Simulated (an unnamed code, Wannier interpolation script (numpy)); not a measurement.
# ZnAu: Hall response under strain

How sensitive is the Hall response of ZnAu to the lattice?

Method: LDA, plane waves, spinors with spin–orbit coupling; Wannier interpolation on the unnamed code's states.

Report form: the programs' logs are mostly left out.

### 1. The starting structure

The structure is cubic, space group Pm-3m (No. 221). Conventional cell: a = 3.147 Å, b = 3.147 Å, c = 3.147 Å, α = 90.00°, β = 90.00°, γ = 90.00°. Nearest to Zn lie 8 Au at 2.73 Å. Nearest to Au lie 8 Zn at 2.73 Å. Farther neighbours are not listed.

The cell is taken from the Crystallography Open Database. 

### 2. SCF on spinors, the unnamed code

A spin Hall current needs spin–orbit coupling here, so the states are spinors from the start. The run fixes the density and the energy scale for the windows of the Wannier step. A path through the zone is solved too, as a test for the model.

The input, input.yaml:

```yaml
crystal:
  lattice:
    - [3.147, 0.0, 0.0]
    - [0.0, 3.147, 0.0]
    - [0.0, 0.0, 3.147]
  atoms:
    - { symbol: Zn, position: [0.5, 0.5, 0.5] }
    - { symbol: Au, position: [0.0, 0.0, 0.0] }
kpoints:
  mp_grid: { grid: [7, 7, 7] }
  band_path:
    path:
      - [0.0, 0.0, 0.0]
      - [0.0, 0.5, 0.0]
      - [0.5, 0.5, 0.0]
      - [0.0, 0.0, 0.0]
      - [0.5, 0.5, 0.5]
      - [0.0, 0.5, 0.0]
    npoints: 15
scf:
  occupations: { method: fermi_dirac, width: 0.05 }
  n_extra_bands: 15
  max_iter: 120
hamiltonian:
  xc: lda
magnetization:
  noncollinear: true
  spin_orbit: true
output:
  write_bands: true
  eigenvalues: true
checkpoint:
  write: ck
```

On the command line:

```bash
$ dft run input.yaml --threads 4 --pin off --max-ram 9216MiB --backend cpu --events-out ev --progress --plain --runs-dir out
```

Wall time 3.5 s (4 threads of Intel Xeon Platinum 8488C (Sapphire Rapids), shared host); peak memory 0.52 GiB.

Numbers from this step:

```
Fermi energy : 16.85 eV
```

The run, held to time reversal, converged; its Fermi energy lies at 16.85 eV on this program's zero.

### 3. Overlaps and projections

Hall sums need up to millions of k-points, far too many to solve directly. Wannier functions carry the Hamiltonian from a coarse mesh to any point. States in the frozen window are kept exactly on the mesh, and the wide outer window gives the s and p orbitals states to project on.

Trial orbitals: Zn 4s, Zn 4p, Zn 3d, Au 6s, Au 6p and Au 5d (36 spinor functions). The windows are counted from the Fermi energy of the run before: outer to 39.9 eV above it, frozen to 3.0 eV.

input.yaml, the sections that differ from step 2:

```yaml
kpoints:
  mp_grid: { grid: [7, 7, 7] }
checkpoint:
  read: ck
output:
  wannier:
    kmesh: [4, 4, 4]
    projections:
      - { species: Zn, l: s, shell: 4 }
      - { species: Zn, l: p, shell: 4 }
      - { species: Zn, l: d, shell: 3 }
      - { species: Au, l: s, shell: 6 }
      - { species: Au, l: p, shell: 6 }
      - { species: Au, l: d, shell: 5 }
    seedname: w
    disentanglement:
      window: [5.86, 56.72]
      frozen_window: [5.86, 19.85]
      conv_tol: 1.0e-07
      mix: 1.0
    minimise: true
    conv_tol: 1.0e-05
    max_iter: 1500
    write_tb: true
# crystal, scf, hamiltonian, magnetization: as in step 2
```

Wall time 11 s (4 threads); peak memory 0.69 GiB; 31 s of CPU time.

This step gave:

| Property | Result |
| --- | --- |
| gauge-invariant spread | 22.15 Å² |
| total spread | 28.02 Å² |
| line searches of the spread | 40 |
| subspace iterations | 32 |
| mean miss of frozen states between mesh points | 0.02127 eV |

The run warns that some states missed the solver's threshold; the test on the path below shows whether that reached the model.

### 4. Berry-phase sums

The spin Berry curvature peaks sharply where spin–orbit coupling splits states near the Fermi energy, so the sum is repeated on finer meshes, and a temperature smooths the occupation step.

A script picks the subspace from the projections, lowers the spread by a short descent, and takes spin and orbital operators from the orthonormalised projections. Pairs of states closer than 0.02 eV are damped in the spin and orbital sums (the key broadening serves the optics alone). Meshes are rounded to multiples of the Wannier mesh, and the results are averaged over the point group, which imposes its zeros and equalities. The tops of the windows are set anew from the energies on the Wannier mesh. 

The input, berry.in:

```
seed = w
model = projections
fermi_energy = 16.84718
temperature = 100
threads = 4
electrons = 23
meshes = 24 24 24  52 52 52  80 80 80
reduce_mesh = true
outer_window = 5.86 56.28
frozen_window = 5.86 19.85
subspace_iterations = 15
spread_steps = 150
start = atomic
broadening = 0.2
bands_file = bands.tsv
path = 0 0 0  0 0.5 0  0.5 0.5 0  0 0 0  0.5 0.5 0.5  0 0.5 0
check_window = 1.5
```

On the command line:

```bash
$ python berry.py berry.in
```

Wall time 34 s (4 threads); peak memory 0.33 GiB.

The model misses the run's bands near the Fermi energy by more than 50 meV r.m.s. or 400 meV, so its sums are not taken as properties.

This step gave:

- least singular value of the projections: 0.1060
- miss along the path near the Fermi energy, r.m.s.: 0.1074 eV
- miss along the path near the Fermi energy, largest: 0.2840 eV

### 5. SCF on spinors, the unnamed code

The cell is changed (volume strain -0.030, counted from the unstrained cell), and the chain is run anew.

The cell differs from the one that the last finished run ended in (a 3.147 → 3.115 Å, b 3.147 → 3.115 Å, c 3.147 → 3.115 Å).

input.yaml, the sections that differ from step 3:

```yaml
crystal:
  lattice:
    - [3.11520995, 0.0, 0.0]
    - [0.0, 3.11520995, 0.0]
    - [0.0, 0.0, 3.11520995]
  atoms:
    - { symbol: Zn, position: [0.5, 0.5, 0.5] }
    - { symbol: Au, position: [0.0, 0.0, 0.0] }
kpoints:
  mp_grid: { grid: [7, 7, 7] }
  band_path:
    path:
      - [0.0, 0.0, 0.0]
      - [0.0, 0.5, 0.0]
      - [0.5, 0.5, 0.0]
      - [0.0, 0.0, 0.0]
      - [0.5, 0.5, 0.5]
      - [0.0, 0.5, 0.0]
    npoints: 15
output:
  write_bands: true
  eigenvalues: true
checkpoint:
  write: ck
# scf, hamiltonian, magnetization: as in step 3
```

On the command line:

```bash
$ dft run input.yaml --threads 4 --pin off --max-ram 9216MiB --backend cpu --events-out ev --progress --plain --runs-dir out
```

Run time: 3.4 s. Hardware: 4 threads; peak memory 0.52 GiB; 12 s of CPU time.

Numbers from this step:

```
Fermi energy : 17.57 eV
```

The run, held to time reversal, converged; its Fermi energy lies at 17.57 eV on this program's zero.

### 6. The Wannier set

The Wannier step is made anew for this run.

Trial orbitals: Zn 4s, Zn 4p, Zn 3d, Au 6s, Au 6p and Au 5d (36 spinor functions). The windows are counted from the Fermi energy of the run before: outer to 40.7 eV above it, frozen to 3.0 eV.

input.yaml, the sections that differ from step 5:

```yaml
kpoints:
  mp_grid: { grid: [7, 7, 7] }
checkpoint:
  read: ck
output:
  wannier:
    kmesh: [5, 5, 5]
    projections:
      - { species: Zn, l: s, shell: 4 }
      - { species: Zn, l: p, shell: 4 }
      - { species: Zn, l: d, shell: 3 }
      - { species: Au, l: s, shell: 6 }
      - { species: Au, l: p, shell: 6 }
      - { species: Au, l: d, shell: 5 }
    seedname: w
    disentanglement: { window: [6.26, 58.27], frozen_window: [6.26, 20.57] }
# crystal, scf, hamiltonian, magnetization: as in step 5
```

It took 9.4 s on 4 threads; peak memory 0.94 GiB.

The run warns that some states missed the solver's threshold; the test on the path below shows whether that reached the model.

The run wrote the overlaps, projections and energies for the next step.

### 7. Interpolation on dense meshes

The script again builds its own model from the overlaps and sums it.

The input, berry.in:

```
seed = w
model = projections
fermi_energy = 17.57157
temperature = 100
threads = 4
electrons = 23
meshes = 25 25 25  55 55 55  80 80 80
reduce_mesh = true
outer_window = 6.26 55.20
frozen_window = 6.26 20.57
subspace_iterations = 15
spread_steps = 150
start = atomic
l_leaves_out = 2 5  # p shells of the metals
broadening = 0.2
bands_file = bands.tsv
path = 0 0 0  0 0.5 0  0.5 0.5 0  0 0 0  0.5 0.5 0.5  0 0.5 0
check_window = 1.5
```

On the command line:

```bash
$ python berry.py berry.in
```

The job ended after 50 s (4 threads; peak memory 0.56 GiB; 2.7 min of CPU time).

The model misses the run's bands near the Fermi energy by more than 50 meV r.m.s. or 400 meV, so its sums are not taken as properties.

Numbers from this step:

```yaml
least_singular_value_of_the_projections: 0.1019
miss_along_the_path_near_the_fermi_energy_r_m_s: 0.06092 eV
miss_along_the_path_near_the_fermi_energy_largest: 0.1776 eV
```

### 8. SCF on spinors, the unnamed code

The cell is changed (axial strain -0.040, counted from the unstrained cell), and the chain is run anew.

The cell differs from the one that the last finished run ended in (a 3.115 → 3.212 Å, b 3.115 → 3.212 Å, c 3.115 → 3.021 Å).

input.yaml, the sections that differ from step 6:

```yaml
crystal:
  lattice:
    - [3.21189343, 0.0, 0.0]
    - [0.0, 3.21189343, 0.0]
    - [0.0, 0.0, 3.02112]
  atoms:
    - { symbol: Zn, position: [0.5, 0.5, 0.5] }
    - { symbol: Au, position: [0.0, 0.0, 0.0] }
kpoints:
  mp_grid: { grid: [7, 7, 7] }
  band_path:
    path:
      - [0.0, 0.0, 0.0]
      - [0.0, 0.5, 0.0]
      - [0.5, 0.5, 0.0]
      - [0.0, 0.0, 0.0]
      - [0.0, 0.0, 0.5]
      - [0.0, 0.5, 0.5]
    npoints: 15
output:
  write_bands: true
  eigenvalues: true
checkpoint:
  write: ck
# scf, hamiltonian, magnetization: as in step 6
```

On the command line:

```bash
$ dft run input.yaml --threads 4 --pin off --max-ram 9216MiB --backend cpu --events-out ev --progress --plain --runs-dir out
```

It took 4 s on 4 threads; peak memory 0.57 GiB.

Read from the output:

- Fermi energy: 16.65 eV

The run, held to time reversal, converged; its Fermi energy lies at 16.65 eV on this program's zero.

### 9. The Wannier set

Trial orbitals: Zn 4s, Zn 4p, Zn 3d, Au 6s, Au 6p and Au 5d (36 spinor functions). The windows are counted from the Fermi energy of the run before: outer to 39.9 eV above it, frozen to 3.0 eV.

input.yaml, the sections that differ from step 8:

```yaml
kpoints:
  mp_grid: { grid: [7, 7, 7] }
checkpoint:
  read: ck
output:
  wannier:
    kmesh: [4, 4, 5]
    projections:
      - { species: Zn, l: s, shell: 4 }
      - { species: Zn, l: p, shell: 4 }
      - { species: Zn, l: d, shell: 3 }
      - { species: Au, l: s, shell: 6 }
      - { species: Au, l: p, shell: 6 }
      - { species: Au, l: d, shell: 5 }
    seedname: w
    disentanglement: { window: [5.86, 56.52], frozen_window: [5.86, 19.65] }
# crystal, scf, hamiltonian, magnetization: as in step 8
```

The job ended after 11 s (4 threads; peak memory 0.75 GiB).

The run warns that some states missed the solver's threshold; the test on the path below shows whether that reached the model.

The run wrote the overlaps, projections and energies for the next step.

### 10. Berry-phase sums

The input, berry.in:

```
seed = w
model = projections
fermi_energy = 16.64610
temperature = 100
threads = 4
electrons = 23
meshes = 20 20 25  40 40 50  60 60 75
reduce_mesh = true
outer_window = 5.86 55.94
frozen_window = 5.86 19.65
subspace_iterations = 15
spread_steps = 150
start = atomic
broadening = 0.1
bands_file = bands.tsv
path = 0 0 0  0 0.5 0  0.5 0.5 0  0 0 0  0 0 0.5  0 0.5 0.5
check_window = 1.5
```

On the command line:

```bash
$ python berry.py berry.in
```

Elapsed: 42 s, on 4 threads; peak memory 0.38 GiB.

Counting electrons on the dense mesh moves the Fermi energy by -41 meV from the typed one; the mesh and smearing of the self-consistent run and the miss of the model all enter. All sums of the script use the moved value.

The model follows the run's bands within 1.5 eV of the Fermi energy to 44 meV r.m.s. and 111 meV at worst, inside the 50 and 400 meV that were set as limits.

On the meshes from coarse to fine the spin Hall component z:xy at 100 K reads 297, 285 and 285 (hbar/e) S/cm. The last step changes it by under 1 %, so at the Fermi energy the sum has settled for this model.

### 11. Summary of results

| Item | Value |
| --- | --- |
| comparison | none obtained |

Fewer than two runs gave values that stand (unstrained: the model missed its limits and volume strain -0.030: the model missed its limits), so the series gives no comparison.

[Logs and program files are shortened in this print: banners, set-up blocks, solver, clock and traceback lines can be left out without a mark of their own.]

[Logs are printed without paths, hosts, clocks, repeated set-up lines and the standing remarks that a program may print on its own settings, such as how far it seeks lower states.]

[Hosts, paths, dates, database ids (printed as entryN), source tags and the programs' standing remarks are cut or masked in the printed files.]

[Where a cell is said to come from a database of computed structures, the database is the Materials Project.]

[Lattice constants of own cells that a recipe calls measured were typed without a cited source.]
